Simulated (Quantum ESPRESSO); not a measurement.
# SiC (Moissanite 3C): what a setting does to the phonons, part 3 of 4

Wanted: convergence of the phonon frequencies of SiC (Moissanite 3C).

Quantum ESPRESSO 7.5; DFT LDA, scalar-relativistic, plane waves, PseudoDojo norm-conserving pseudopotentials.

So far. Step 6 (Zone-centre analysis): The rule moves no optical mode by more than 0.1 cm⁻¹. Step 7 (The LO-TO splitting (1 0 0)): The field moves one mode, from 798 to 974 cm⁻¹; the others stay. The relaxed cell has a = 4.326 Å (conventional setting).

**11. Zone-centre response, k mesh 3×3×3**

It starts from a fresh copy of the ground state of step 10.

Input file ph.in:

```
phonons
 &inputph
    prefix='x',
    outdir='./tmp',
    fildyn='s.dyn',
    tr2_ph=1.0d-18,
    epsil=.true.,
 /
0.000000000000 0.000000000000 0.000000000000
```

The run is started by

```console
$ OMP_NUM_THREADS=1 mpirun -n 4 ph.x -nk 4 -in ph.in > ph.out
```

Output:

```text
[banners, grids, parts of the stress and lines that vanish by symmetry left out]
[banner, memory and clock lines left out]
Program PHONON v.7.5

[...]
Exchange-correlation= PW
                           (   1   4   0   0   0   0   0)
[...]
kinetic-energy cut-off    =      82.0000  Ry
     charge density cut-off    =     328.0000  Ry
     convergence threshold     =      1.0E-18
[...]
Exchange-correlation= PW
                           (   1   4   0   0   0   0   0)
[...]
q = (   0.0000000   0.0000000   0.0000000 )
     25 Sym.Ops. (with q -> -q+G )
     G cutoff =  555.1392  (  13731 G-vectors)     FFT grid: ( 36, 36, 36)
     number of k points=     4
[...]
Mode symmetry, T_d (-43m)  point group:
[...]
Dielectric constant
[...]
End of electric fields calculation
          Dielectric constant in cartesian axis
          (      11.967262499       0.000000000       0.000000000 )
[...]
Ey  (       -0.00000        2.12539        0.00000 )
      Ez  (       -0.00000        0.00000        2.12539 )
           atom    2  C     Mean Z*:       -4.51267
      Ex  (       -4.51267        0.00000        0.00000 )
      Ey  (        0.00000       -4.51267       -0.00000 )
      Ez  (       -0.00000       -0.00000       -4.51267 )
          Effective charges Sum: Mean:       -2.38728
[...]
Effective charges (d Force / dE) in cartesian axis with asr applied:
           atom    1  Si    Mean Z*:        3.31903
[...]
atom    2  C     Mean Z*:       -3.31903
[...]
q = (    0.000000000   0.000000000   0.000000000 )
[...]
freq (    1) =      -0.040489 [THz] =      -1.350574 [cm-1]
     freq (    2) =      -0.040489 [THz] =      -1.350574 [cm-1]
     freq (    3) =      -0.040489 [THz] =      -1.350574 [cm-1]
     freq (    4) =      24.127523 [THz] =     804.807542 [cm-1]
     freq (    5) =      24.127523 [THz] =     804.807542 [cm-1]
     freq (    6) =      24.127523 [THz] =     804.807542 [cm-1]
[...]
Mode symmetry, T_d (-43m)  point group:
     freq (   1-   3) =         -1.4  [cm-1]   --> T_2  G_15 P_4   I+R
     freq (   4-   6) =        804.8  [cm-1]   --> T_2  G_15 P_4   I+R
```

Run time: 6.2 s. Hardware: 4 MPI ranks of AMD EPYC 7B13 (Zen 3), shared host.

**12. Ground state, k mesh 4×4×4**

Input file scf.in:

```
 &control
    calculation='scf',
    prefix='x',
    outdir='./tmp',
    pseudo_dir='./pseudo',
    tprnfor=.true.,
    tstress=.true.,
 /
 &system
    ibrav=2,
    celldm(1)=8.17417412,
    nat=2,
    ntyp=2,
    ecutwfc=82.0,
    occupations='fixed',
    nbnd=6,
 /
 &electrons
    conv_thr=1.0d-12,
    mixing_beta=0.7,
    electron_maxstep=100,
 /
ATOMIC_SPECIES
 Si     28.0850  Si.upf
 C      12.0110  C.upf
ATOMIC_POSITIONS crystal
 Si     0.000000000   0.000000000   0.000000000
 C      0.250000000   0.250000000   0.250000000
K_POINTS automatic
 4 4 4 0 0 0
```

The run is started by

```console
$ OMP_NUM_THREADS=1 mpirun -n 4 pw.x -nk 4 -in scf.in > scf.out
```

Output:

```text
[banners, grids, parts of the stress and lines that vanish by symmetry left out]
[banner, memory and clock lines left out]
Program PWSCF v.7.5

[...]
kinetic-energy cutoff     =      82.0000  Ry
     charge density cutoff     =     328.0000  Ry
     scf convergence threshold =      1.0E-12
[...]
Exchange-correlation= SLA  PW   NOGX NOGC
                           (   1   4   0   0   0   0   0)
[...]
24 Sym. Ops. (no inversion) found
[...]
number of k points=     8
[...]
End of self-consistent calculation
[...]
highest occupied, lowest unoccupied level (ev):     9.5934   10.8482
!    total energy              =     -20.62435411 Ry
[...]
convergence has been achieved in  15 iterations
[...]
atom    1 type  1   force =     0.00000000    0.00000000    0.00000000
     atom    2 type  2   force =     0.00000000    0.00000000    0.00000000
     Total force =     0.000000     Total SCF correction =     0.000000
[...]
total   stress  (Ry/bohr**3)                   (kbar)     P=        3.39
[...]
XML data file, charge density, pseudopotentials, collected wavefunctions
```

Elapsed: 2.3 s, on 4 MPI ranks; 7.5 s of CPU time.

**13. Zone-centre response, k mesh 4×4×4**

It starts from a fresh copy of the ground state of step 12.

ph.in is that of step 11.

The run is started by

```console
$ OMP_NUM_THREADS=1 mpirun -n 4 ph.x -nk 4 -in ph.in > ph.out
```

Output:

```text
[banners, grids, parts of the stress and lines that vanish by symmetry left out]
[banner, memory and clock lines left out]
Program PHONON v.7.5

[...]
Exchange-correlation= PW
                           (   1   4   0   0   0   0   0)
[...]
kinetic-energy cut-off    =      82.0000  Ry
     charge density cut-off    =     328.0000  Ry
     convergence threshold     =      1.0E-18
[...]
Exchange-correlation= PW
                           (   1   4   0   0   0   0   0)
[...]
q = (   0.0000000   0.0000000   0.0000000 )
     25 Sym.Ops. (with q -> -q+G )
     G cutoff =  555.1392  (  13731 G-vectors)     FFT grid: ( 36, 36, 36)
     number of k points=     8
[...]
Mode symmetry, T_d (-43m)  point group:
[...]
Dielectric constant
[...]
End of electric fields calculation
          Dielectric constant in cartesian axis
          (       9.313716681       0.000000000       0.000000000 )
[...]
Ey  (        0.00000        2.46509        0.00000 )
      Ez  (        0.00000        0.00000        2.46509 )
           atom    2  C     Mean Z*:       -3.46208
      Ex  (       -3.46208       -0.00000       -0.00000 )
      Ey  (       -0.00000       -3.46208        0.00000 )
      Ez  (        0.00000        0.00000       -3.46208 )
          Effective charges Sum: Mean:       -0.99700
[...]
Effective charges (d Force / dE) in cartesian axis with asr applied:
           atom    1  Si    Mean Z*:        2.96358
[...]
atom    2  C     Mean Z*:       -2.96358
[...]
q = (    0.000000000   0.000000000   0.000000000 )
[...]
freq (    1) =       0.035780 [THz] =       1.193488 [cm-1]
     freq (    2) =       0.035780 [THz] =       1.193488 [cm-1]
     freq (    3) =       0.035780 [THz] =       1.193488 [cm-1]
     freq (    4) =      24.006460 [THz] =     800.769300 [cm-1]
     freq (    5) =      24.006460 [THz] =     800.769300 [cm-1]
     freq (    6) =      24.006460 [THz] =     800.769300 [cm-1]
[...]
Mode symmetry, T_d (-43m)  point group:
     freq (   1-   3) =          1.2  [cm-1]   --> T_2  G_15 P_4   I+R
     freq (   4-   6) =        800.8  [cm-1]   --> T_2  G_15 P_4   I+R
```

The job ended after 7 s (4 MPI ranks; 27 s of CPU time).

**14. Self-consistent run for the response, k mesh 6×6×6**

scf.in, as its differences from that of step 12:

```diff
@@ -29,2 +29,2 @@
 K_POINTS automatic
- 4 4 4 0 0 0
+ 6 6 6 0 0 0
```

The run is started by

```console
$ OMP_NUM_THREADS=1 mpirun -n 4 pw.x -nk 4 -in scf.in > scf.out
```

Output:

```text
[banners, grids, parts of the stress and lines that vanish by symmetry left out]
[banner, memory and clock lines left out]
Program PWSCF v.7.5

[...]
kinetic-energy cutoff     =      82.0000  Ry
     charge density cutoff     =     328.0000  Ry
     scf convergence threshold =      1.0E-12
[...]
Exchange-correlation= SLA  PW   NOGX NOGC
                           (   1   4   0   0   0   0   0)
[...]
24 Sym. Ops. (no inversion) found
[...]
number of k points=    16
[...]
End of self-consistent calculation
[...]
highest occupied, lowest unoccupied level (ev):     9.5425   10.8457
!    total energy              =     -20.63298184 Ry
[...]
convergence has been achieved in  16 iterations
[...]
atom    1 type  1   force =    -0.00000000    0.00000000   -0.00000000
     atom    2 type  2   force =     0.00000000    0.00000000    0.00000000
     Total force =     0.000000     Total SCF correction =     0.000000
[...]
total   stress  (Ry/bohr**3)                   (kbar)     P=       -0.27
[...]
XML data file, charge density, pseudopotentials, collected wavefunctions
```

It took 2.6 s on 4 MPI ranks.

**15. Zone-centre response, k mesh 6×6×6**

It starts from a fresh copy of the ground state of step 14.

ph.in is that of step 13.

The run is started by

```console
$ OMP_NUM_THREADS=1 mpirun -n 4 ph.x -nk 4 -in ph.in > ph.out
```

Output:

```text
[banners, grids, parts of the stress and lines that vanish by symmetry left out]
[banner, memory and clock lines left out]
Program PHONON v.7.5

[...]
Exchange-correlation= PW
                           (   1   4   0   0   0   0   0)
[...]
kinetic-energy cut-off    =      82.0000  Ry
     charge density cut-off    =     328.0000  Ry
     convergence threshold     =      1.0E-18
[...]
Exchange-correlation= PW
                           (   1   4   0   0   0   0   0)
[...]
q = (   0.0000000   0.0000000   0.0000000 )
     25 Sym.Ops. (with q -> -q+G )
     G cutoff =  555.1392  (  13731 G-vectors)     FFT grid: ( 36, 36, 36)
     number of k points=    16
[...]
Mode symmetry, T_d (-43m)  point group:
[...]
Dielectric constant
[...]
End of electric fields calculation
          Dielectric constant in cartesian axis
          (       7.465774378      -0.000000000       0.000000000 )
[...]
Ey  (        0.00000        2.67289       -0.00000 )
      Ez  (        0.00000       -0.00000        2.67289 )
           atom    2  C     Mean Z*:       -2.85803
      Ex  (       -2.85803        0.00000        0.00000 )
      Ey  (        0.00000       -2.85803        0.00000 )
      Ez  (        0.00000        0.00000       -2.85803 )
          Effective charges Sum: Mean:       -0.18514
[...]
Effective charges (d Force / dE) in cartesian axis with asr applied:
           atom    1  Si    Mean Z*:        2.76546
[...]
atom    2  C     Mean Z*:       -2.76546
[...]
q = (    0.000000000   0.000000000   0.000000000 )
[...]
freq (    1) =      -0.009844 [THz] =      -0.328365 [cm-1]
     freq (    2) =      -0.009844 [THz] =      -0.328365 [cm-1]
     freq (    3) =      -0.009844 [THz] =      -0.328365 [cm-1]
     freq (    4) =      23.938604 [THz] =     798.505880 [cm-1]
     freq (    5) =      23.938604 [THz] =     798.505880 [cm-1]
     freq (    6) =      23.938604 [THz] =     798.505880 [cm-1]
[...]
Mode symmetry, T_d (-43m)  point group:
     freq (   1-   3) =         -0.3  [cm-1]   --> T_2  G_15 P_4   I+R
     freq (   4-   6) =        798.5  [cm-1]   --> T_2  G_15 P_4   I+R
```

The job ended after 11 s (4 MPI ranks; 42 s of CPU time).

**16. Self-consistent run for the response, k mesh 8×8×8**

scf.in, as its differences from that of step 14:

```diff
@@ -29,2 +29,2 @@
 K_POINTS automatic
- 6 6 6 0 0 0
+ 8 8 8 0 0 0
```

The run is started by

```console
$ OMP_NUM_THREADS=1 mpirun -n 4 pw.x -nk 4 -in scf.in > scf.out
```

Output:

```text
[banners, grids, parts of the stress and lines that vanish by symmetry left out]
[banner, memory and clock lines left out]
Program PWSCF v.7.5

[...]
kinetic-energy cutoff     =      82.0000  Ry
     charge density cutoff     =     328.0000  Ry
     scf convergence threshold =      1.0E-12
[...]
Exchange-correlation= SLA  PW   NOGX NOGC
                           (   1   4   0   0   0   0   0)
[...]
24 Sym. Ops. (no inversion) found
[...]
number of k points=    29
[...]
End of self-consistent calculation
[...]
highest occupied, lowest unoccupied level (ev):     9.5358   10.8454
!    total energy              =     -20.63370360 Ry
[...]
convergence has been achieved in  14 iterations
[...]
atom    1 type  1   force =     0.00000000   -0.00000000    0.00000000
     atom    2 type  2   force =    -0.00000000   -0.00000000    0.00000000
     Total force =     0.000000     Total SCF correction =     0.000000
[...]
total   stress  (Ry/bohr**3)                   (kbar)     P=       -0.64
[...]
XML data file, charge density, pseudopotentials, collected wavefunctions
```

Run time: 3.4 s. Hardware: 4 MPI ranks; 13 s of CPU time.

**17. Linear response at Γ, k mesh 8×8×8**

It starts from a fresh copy of the ground state of step 16.

ph.in is that of step 15.

The run is started by

```console
$ OMP_NUM_THREADS=1 mpirun -n 4 ph.x -nk 4 -in ph.in > ph.out
```

Output:

```text
[banners, grids, parts of the stress and lines that vanish by symmetry left out]
[banner, memory and clock lines left out]
Program PHONON v.7.5

[...]
Exchange-correlation= PW
                           (   1   4   0   0   0   0   0)
[...]
kinetic-energy cut-off    =      82.0000  Ry
     charge density cut-off    =     328.0000  Ry
     convergence threshold     =      1.0E-18
[...]
Exchange-correlation= PW
                           (   1   4   0   0   0   0   0)
[...]
q = (   0.0000000   0.0000000   0.0000000 )
     25 Sym.Ops. (with q -> -q+G )
     G cutoff =  555.1392  (  13731 G-vectors)     FFT grid: ( 36, 36, 36)
     number of k points=    29
[...]
Mode symmetry, T_d (-43m)  point group:
[...]
Dielectric constant
[...]
End of electric fields calculation
          Dielectric constant in cartesian axis
          (       7.021167250       0.000000000       0.000000000 )
[...]
Ey  (       -0.00000        2.71220        0.00000 )
      Ez  (       -0.00000       -0.00000        2.71220 )
           atom    2  C     Mean Z*:       -2.74875
      Ex  (       -2.74875       -0.00000       -0.00000 )
      Ey  (       -0.00000       -2.74875       -0.00000 )
      Ez  (       -0.00000       -0.00000       -2.74875 )
          Effective charges Sum: Mean:       -0.03655
[...]
Effective charges (d Force / dE) in cartesian axis with asr applied:
           atom    1  Si    Mean Z*:        2.73047
[...]
atom    2  C     Mean Z*:       -2.73047
[...]
q = (    0.000000000   0.000000000   0.000000000 )
[...]
freq (    1) =      -0.042201 [THz] =      -1.407666 [cm-1]
     freq (    2) =      -0.042201 [THz] =      -1.407666 [cm-1]
     freq (    3) =      -0.042201 [THz] =      -1.407666 [cm-1]
     freq (    4) =      23.928580 [THz] =     798.171500 [cm-1]
     freq (    5) =      23.928580 [THz] =     798.171500 [cm-1]
     freq (    6) =      23.928580 [THz] =     798.171500 [cm-1]
[...]
Mode symmetry, T_d (-43m)  point group:
     freq (   1-   3) =         -1.4  [cm-1]   --> T_2  G_15 P_4   I+R
     freq (   4-   6) =        798.2  [cm-1]   --> T_2  G_15 P_4   I+R
```

It took 18 s on 4 MPI ranks; 72 s of CPU time.

**18. Zone-centre response, k mesh 12×12×12**

It starts from a fresh copy of the ground state of step 4.

ph.in is that of step 17.

Output:

```text
[banners, grids, parts of the stress and lines that vanish by symmetry left out]
[banner, memory and clock lines left out]
Program PHONON v.7.5

[...]
Exchange-correlation= PW
                           (   1   4   0   0   0   0   0)
[...]
kinetic-energy cut-off    =      82.0000  Ry
     charge density cut-off    =     328.0000  Ry
     convergence threshold     =      1.0E-18
[...]
Exchange-correlation= PW
                           (   1   4   0   0   0   0   0)
[...]
q = (   0.0000000   0.0000000   0.0000000 )
     25 Sym.Ops. (with q -> -q+G )
     G cutoff =  555.1392  (  13731 G-vectors)     FFT grid: ( 36, 36, 36)
     number of k points=    72
[...]
Mode symmetry, T_d (-43m)  point group:
[...]
Dielectric constant
[...]
End of electric fields calculation
          Dielectric constant in cartesian axis
          (       6.878982006       0.000000000      -0.000000000 )
[...]
Ey  (       -0.00000        2.72193        0.00000 )
      Ez  (       -0.00000       -0.00000        2.72193 )
           atom    2  C     Mean Z*:       -2.72339
      Ex  (       -2.72339        0.00000        0.00000 )
      Ey  (       -0.00000       -2.72339       -0.00000 )
      Ez  (        0.00000       -0.00000       -2.72339 )
          Effective charges Sum: Mean:       -0.00146
[...]
Effective charges (d Force / dE) in cartesian axis with asr applied:
           atom    1  Si    Mean Z*:        2.72266
[...]
atom    2  C     Mean Z*:       -2.72266
[...]
q = (    0.000000000   0.000000000   0.000000000 )
[...]
freq (    1) =       0.019817 [THz] =       0.661027 [cm-1]
     freq (    2) =       0.019817 [THz] =       0.661027 [cm-1]
     freq (    3) =       0.019817 [THz] =       0.661027 [cm-1]
     freq (    4) =      23.926772 [THz] =     798.111197 [cm-1]
     freq (    5) =      23.926772 [THz] =     798.111197 [cm-1]
     freq (    6) =      23.926772 [THz] =     798.111197 [cm-1]
[...]
Mode symmetry, T_d (-43m)  point group:
     freq (   1-   3) =          0.7  [cm-1]   --> T_2  G_15 P_4   I+R
     freq (   4-   6) =        798.1  [cm-1]   --> T_2  G_15 P_4   I+R
```

It took 37 s on 4 MPI ranks; 2.4 min of CPU time.

The highest optical mode without the LO-TO term lies at 798.1 cm⁻¹, -0.1 from the run before.

**19. Ground state, k mesh 16×16×16**

scf.in, as its differences from that of step 16:

```diff
@@ -29,2 +29,2 @@
 K_POINTS automatic
- 8 8 8 0 0 0
+ 16 16 16 0 0 0
```

The run is started by

```console
$ OMP_NUM_THREADS=1 mpirun -n 4 pw.x -nk 4 -in scf.in > scf.out
```

Output:

```text
[banners, grids, parts of the stress and lines that vanish by symmetry left out]
[banner, memory and clock lines left out]
Program PWSCF v.7.5

[...]
kinetic-energy cutoff     =      82.0000  Ry
     charge density cutoff     =     328.0000  Ry
     scf convergence threshold =      1.0E-12
[...]
Exchange-correlation= SLA  PW   NOGX NOGC
                           (   1   4   0   0   0   0   0)
[...]
24 Sym. Ops. (no inversion) found
[...]
number of k points=   145
[...]
c_bands:  1 eigenvalues not converged
     c_bands:  1 eigenvalues not converged
[...]
End of self-consistent calculation
[...]
highest occupied, lowest unoccupied level (ev):     9.5346   10.8453
!    total energy              =     -20.63379558 Ry
[...]
convergence has been achieved in  20 iterations
[...]
atom    1 type  1   force =     0.00000000    0.00000000    0.00000000
     atom    2 type  2   force =     0.00000000    0.00000000    0.00000000
     Total force =     0.000000     Total SCF correction =     0.000000
[...]
total   stress  (Ry/bohr**3)                   (kbar)     P=       -0.71
[...]
XML data file, charge density, pseudopotentials, collected wavefunctions
```

It took 12 s on 4 MPI ranks; 48 s of CPU time.

(Continued in part 4 of 4.)

[Host names and launcher messages were left out of these logs when they were recorded.]

[Logs are printed without paths, hosts, clocks, repeated set-up lines and the standing remarks that a program may print on its own settings, such as how far it seeks lower states.]

[Hosts, paths, dates, database ids (printed as entryN), source tags and the programs' standing remarks are cut or masked in the printed files.]
